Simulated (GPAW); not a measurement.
An input for GPAW 26.7.0 (CdTe (P6_3mc)):

```python
import json
import numpy as np
from gpaw.mpi import world
from gpaw.response.g0w0 import G0W0

gw = G0W0('full.gpw',
    filename='gw',
    kpts=[0],
    bands=(12, 22),
    ecut=100,
    nbands=320,
    integrate_gamma='WS',
    ppa=True)
gw.calculate()
res = {mode: {k: v for k, v in r.items() if k != 'sigma_eskwn'}
       for mode, r in gw.all_results.items()}

if world.rank == 0:
    with open('result.json', 'w') as f:
        json.dump(res, f, default=lambda x: x.tolist())
```

```sh
mpirun -n 8 gpaw python run.py
```

The stored states that it reads are on a 3×3×2 mesh. The structure is hexagonal, space group P6_3mc (No. 186). The conventional cell has a = 4.633 Å, b = 4.633 Å, c = 7.602 Å, α = 90.00°, β = 90.00°, γ = 120.00°. Nearest to Cd lie 4 Te at 2.84 to 2.85 Å. Te has 4 Cd at 2.84 to 2.85 Å nearest. Farther neighbours and most contacts between anions are not listed.

**Question.** How long will it take on 8 MPI ranks of Arm Neoverse V2, shared host, and how much memory?

It took 65 s; on shared hardware allow 32 s to 2.2 min. Peak host memory was 3.2 GiB.

The screening grows as filled bands × empty bands × pairs of k points, times the square of the screening basis for the matrix.

[Paths, hosts, dates, memory and timing lines, banners, echoed tables and standing remarks are left out of the program output.]

[Logs are printed without paths, hosts, clocks, repeated set-up lines and the standing remarks that a program may print on its own settings, such as how far it seeks lower states.]

[Runs of the session that timed out or met a known fault of the program may be left out.]

[Hosts, paths, dates, database ids (printed as entryN), source tags and the programs' standing remarks are cut or masked in the printed files.]
